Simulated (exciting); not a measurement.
# KSrCO3F: the O K edge from the Bethe–Salpeter equation, part 2 of 2

Wanted: the near-edge spectrum and the bound core excitons at the O K edge of KSrCO3F.

exciting sodium; X-ray absorption, core-level Bethe-Salpeter equation, exchange and statically screened direct term, Tamm-Dancoff, all-electron LAPW+lo LDA.

So far. Step 6 (Exchange alone): Maxima (height): 1.8 eV (0.50), 6.9 eV (0.45), 8.6 eV (0.49), 12.3 eV (0.96) and 17.4 eV (0.54); 5 lower ones aren't listed. Against the independent-particle run the r.m.s. difference is 4 %. Step 7 (Direct term alone): Maxima (height): -2.9 eV (0.96), 1.8 eV (0.87), 3.8 eV (1.00), 7.5 eV (0.61) and 13.8 eV (0.27); 2 lower ones aren't listed. Against the singlet run the r.m.s. difference is 6 %.

### Step 8. Broadening

Changed against the first singlet run: half width (eV) from 0.45 to 0.11.

input.xml

```
<input>
  <title>KSrCO3F</title>
  <structure speciespath="." autormt="false" epslat="1.0e-5">
    <crystal>
      <basevect>9.9395814685 0.0000000000 0.0000000000</basevect>
      <basevect>-4.9697907342 8.6079300546 0.0000000000</basevect>
      <basevect>0.0000000000 0.0000000000 8.8733979892</basevect>
    </crystal>
    <species speciesfile="Sr.xml" rmt="1.795">
      <atom coord="0.6666666667 0.3333333333 0.5000000000"/>
    </species>
    <species speciesfile="K.xml" rmt="1.795">
      <atom coord="0.0000000000 0.0000000000 0.0000000000"/>
    </species>
    <species speciesfile="F.xml" rmt="1.716">
      <atom coord="0.6666666667 0.3333333333 0.0000000000"/>
    </species>
    <species speciesfile="O.xml" rmt="1.183">
      <atom coord="0.1916166666 0.8083833334 0.5000000000"/>
      <atom coord="0.1916166666 0.3832333333 0.5000000000"/>
      <atom coord="0.6167666667 0.8083833334 0.5000000000"/>
    </species>
    <species speciesfile="C.xml" rmt="1.183">
      <atom coord="0.3333333333 0.6666666667 0.5000000000"/>
    </species>
  </structure>
  <groundstate do="skip" xctype="LDA_PW" ngridk="3 3 3" rgkmax="6.5" gmaxvr="15" nempty="8" swidth="0.001" maxscl="100" epsengy="1e-5"/>
  <xs xstype="BSE" ngridk="3 3 3" ngridq="3 3 3" vkloff="0.097 0.273 0.493" rgkmax="6.5" nempty="52" gqmax="3" lmaxapwwf="5" lmaxemat="2" broad="0.00404" tevout="true">
    <energywindow intv="18.093 19.710" points="1199"/>
    <screening screentype="full" nempty="80"/>
    <BSE xas="true" xasspecies="4" xasatom="1" xasedge="K" bsetype="singlet" nstlxas="1 48"/>
    <qpointset>
      <qpoint>0 0 0</qpoint>
    </qpointset>
    <plan>
      <doonly task="bse"/>
    </plan>
  </xs>
</input>
```

Started as:

```
OMP_NUM_THREADS=4 exciting
```

Numbers of over 12 decimals in the logs are rounded to 6 here.

What it wrote:

```text
| EXCITING SODIUM started for task bse ( 445)                                  =
Info(bselauncher): Init time:    0.845261
Info(bselauncher): Setting up and diagonalizing BSE Hamiltonian.
Info(bselauncher): Using momentum transfer vectors from list :   1 to  1
Info(bselauncher): Distributing qmt-points over   1 processes.
Info(bselauncher): BSE type: singlet
Info(bselauncher): Momentum transfer list index: iqmt=  1
Info(bselauncher): Momentum transfer: vqmtl=   0.000   0.000   0.000
Info(bse): Inspecting occupations...
[...]
Info(setup_bse_block): Setting up RR part of hamiltonian
Info(setup_bse_block): Singlet spin state
Info(bse): Diagonalizing RR Hamiltonian (TDA)
Info(bse): Invoking Lapack routine ZHEEVR
      2592 eigen solutions found in the interval:
         i1=       1 i2=    2592
Info(bse): Writing excition energies and oscillator strengths to text file.
Info(makespectrum_dist): Making spectrum using formula for coupling with time reversed AR basis.
Info(makespectrum_dist): Using formalism for vanishing momentum transfer.
Info(writederived): Writing quantities derived from the macroscopic dielectric function.
Info(bselauncher): Spectrum finished for iqmt=  1
Info(bselauncher): All done for BSE type singlet
```

Wall time 9 s (4 threads of Intel Xeon 6975P-C (Granite Rapids), shared host).

Against the singlet run the r.m.s. difference is 53 %. The highest maximum lies at -2.8 eV (3.68), against 3.9 eV (1.00). Only the width of each line changes; the area stays. A table step wider than the lines misses their tops.

```
E (eV)  first run  this run
  -6.0       0.03      0.01
  -5.0       0.05      0.01
  -4.0       0.14      0.04
  -3.0       0.83      1.21
  -2.0       0.27      0.08
  -1.0       0.21      0.07
   0.0       0.37      0.36
   1.0       0.56      0.47
   2.0       0.82      0.90
   3.0       0.67      0.43
   4.0       1.00      1.42
   5.0       0.59      0.53
   6.0       0.38      0.33
   7.0       0.46      0.31
   8.0       0.54      0.55
   9.0       0.32      0.32
  10.0       0.21      0.19
  11.0       0.20      0.24
  12.0       0.20      0.26
  13.0       0.20      0.14
  14.0       0.27      0.32
  15.0       0.25      0.28
  16.0       0.23      0.21
  17.0       0.17      0.10
  18.0       0.22      0.25
  19.0       0.15      0.13
  20.0       0.14      0.14
  21.0       0.10      0.11
```

### Step 9. Local-field cutoff

Changed against the first singlet run: cutoff of the kernels (bohr⁻¹) from 3 to 2.

Edit input.xml of step 8 so:

```diff
@@ -27,4 +27,4 @@
   <groundstate do="skip" xctype="LDA_PW" ngridk="3 3 3" rgkmax="6.5" gmaxvr="15" nempty="8" swidth="0.001" maxscl="100" epsengy="1e-5"/>
-  <xs xstype="BSE" ngridk="3 3 3" ngridq="3 3 3" vkloff="0.097 0.273 0.493" rgkmax="6.5" nempty="52" gqmax="3" lmaxapwwf="5" lmaxemat="2" broad="0.00404" tevout="true">
-    <energywindow intv="18.093 19.710" points="1199"/>
+  <xs xstype="BSE" ngridk="3 3 3" ngridq="3 3 3" vkloff="0.097 0.273 0.493" rgkmax="6.5" nempty="52" gqmax="2" lmaxapwwf="5" lmaxemat="2" broad="0.01654" tevout="true">
+    <energywindow intv="18.093 19.710" points="439"/>
     <screening screentype="full" nempty="80"/>
@@ -35,3 +35,6 @@
     <plan>
-      <doonly task="bse"/>
+      <doonly task="xsgeneigvec"/>
+      <doonly task="screen"/>
+      <doonly task="scrcoulint"/>
+      <doonly task="exccoulint"/>
     </plan>
```

input.xml for the last start (plan only)

```
  <plan>
    <doonly task="bse"/>
  </plan>
```

Started as:

```
OMP_NUM_THREADS=1 mpirun -n 4 exciting
OMP_NUM_THREADS=4 exciting
```

What it wrote:

```text
| EXCITING SODIUM started for task xsgeneigvec ( 301)                          =
One-shot GS runs for BSE calculations
One-shot GS runs for k+qmt/2 grids
Info(xsgeneigvec): Generating eigenvectors for Q-point      1
Info(xsgeneigvec): Generation of eigenvectors finished
| EXCITING SODIUM started for task screen ( 430)                               =
Info(screenlauncher): Calculating screening for unshifted q-grid.
Info(screenlauncher): Number of q points:       8
Info(screenlauncher): lowest (partially)  unoccupied state:     25
[...]
Info(setup_bse_block): Setting up RR part of hamiltonian
Info(setup_bse_block): Singlet spin state
Info(bse): Diagonalizing RR Hamiltonian (TDA)
Info(bse): Invoking Lapack routine ZHEEVR
      2592 eigen solutions found in the interval:
         i1=       1 i2=    2592
Info(bse): Writing excition energies and oscillator strengths to text file.
Info(makespectrum_dist): Making spectrum using formula for coupling with time reversed AR basis.
Info(makespectrum_dist): Using formalism for vanishing momentum transfer.
Info(writederived): Writing quantities derived from the macroscopic dielectric function.
Info(bselauncher): Spectrum finished for iqmt=  1
Info(bselauncher): All done for BSE type singlet
```

It took 13 min on 4 MPI ranks.

These settings are cheaper. The spectrum differs from the singlet run by 9 % r.m.s. The highest maximum lies at 4.1 eV (1.00), against 3.9 eV (1.00). The first bright state moves from -2.84 to -2.76 eV. The kernels miss the short-range part of the Coulomb interaction, its components above their cutoff.

```
E (eV)  first run  this run
  -6.0       0.03      0.03
  -5.0       0.05      0.05
  -4.0       0.14      0.12
  -3.0       0.83      0.69
  -2.0       0.27      0.28
  -1.0       0.21      0.19
   0.0       0.37      0.34
   1.0       0.56      0.49
   2.0       0.82      0.74
   3.0       0.67      0.66
   4.0       1.00      0.99
   5.0       0.59      0.68
   6.0       0.38      0.41
   7.0       0.46      0.48
   8.0       0.54      0.55
   9.0       0.32      0.35
  10.0       0.21      0.23
  11.0       0.20      0.21
  12.0       0.20      0.21
  13.0       0.20      0.21
  14.0       0.27      0.29
  15.0       0.25      0.27
  16.0       0.23      0.25
  17.0       0.17      0.18
  18.0       0.22      0.24
  19.0       0.15      0.17
  20.0       0.14      0.15
  21.0       0.10      0.11
```

### Step 10. The levels of theory side by side

```
      level  curve passes 0.15 (eV)  highest maximum (eV)  its height
         IP                     1.0                  12.3        0.96
        RPA                     1.0                  12.3        0.96
direct only                    -4.0                   3.8        1.00
    singlet                    -3.9                   3.9        1.00
```

```
E (eV)    IP   RPA  direct only  singlet
  -6.0  0.01  0.01         0.03     0.03
  -5.0  0.01  0.01         0.06     0.05
  -4.0  0.01  0.01         0.16     0.14
  -3.0  0.01  0.01         0.92     0.83
  -2.0  0.02  0.02         0.25     0.27
  -1.0  0.03  0.03         0.21     0.21
   0.0  0.05  0.05         0.38     0.37
   1.0  0.17  0.15         0.59     0.56
   2.0  0.48  0.47         0.86     0.82
   3.0  0.36  0.35         0.70     0.67
   4.0  0.39  0.39         0.98     1.00
   5.0  0.41  0.40         0.55     0.59
   6.0  0.39  0.39         0.37     0.38
   7.0  0.46  0.45         0.46     0.46
   8.0  0.41  0.39         0.51     0.54
   9.0  0.48  0.47         0.30     0.32
  10.0  0.40  0.38         0.20     0.21
  11.0  0.43  0.41         0.19     0.20
  12.0  0.86  0.82         0.19     0.20
  13.0  0.66  0.69         0.20     0.20
  14.0  0.36  0.37         0.26     0.27
  15.0  0.36  0.37         0.25     0.25
  16.0  0.40  0.41         0.22     0.23
  17.0  0.49  0.49         0.16     0.17
  18.0  0.38  0.40         0.21     0.22
  19.0  0.32  0.33         0.15     0.15
  20.0  0.32  0.33         0.14     0.14
  21.0  0.33  0.34         0.10     0.10
```

### Step 11. Results

```yaml
absorber_and_edge: O K, atom 4
surroundings: 1 C at 1.29 Å (terminal, site symmetry mm2)
first_bright_state: -2.84 eV from the Kohn–Sham onset, on this mesh
highest_maximum: 3.9 eV
cost_of_the_bse_run: 19 min on 4 MPI ranks of Intel Xeon 6975P-C (Granite Rapids), shared host; the last task ran on as many threads
```

**Reading.** Is a core exciton bound? Yes on this mesh: the first bright state (over 5 % of the brightest) lies at -2.84 eV from the Kohn–Sham onset and at -3.28 eV from the lowest bare transition of its own mesh; weaker or dark states reach down to -2.91 eV. Changing the half width (eV) from 0.45 to 0.11 alters the spectrum by 53 % r.m.s. Exchange alone changes the independent-particle spectrum by 4 % r.m.s. Leaving exchange out of the full kernel changes the spectrum by 6 % r.m.s. Binding energies aren't converged on 27 k points, and fine structure above the first lines is partly noise of the mesh. Exchange and the short-range direct term aren't converged in the kernel cutoff. The zero comes from the unshifted 3×3×3 ground-state mesh; it is exact only where the band minimum lies on that mesh. The Kohn–Sham onset, 504 eV, is no photon energy: the scale needs a rigid shift. No quasiparticle correction widens the gap or stretches the bands. Vibrations and energy-dependent lifetimes are left out. The structure is a published determination, not relaxed.

[Banner, clock and machine lines of the logs are left out without a mark of their own.]

[Logs are printed without paths, hosts, clocks, repeated set-up lines and the standing remarks that a program may print on its own settings, such as how far it seeks lower states.]

[Hosts, paths, dates, database ids (printed as entryN), source tags and the programs' standing remarks are cut or masked in the printed files.]
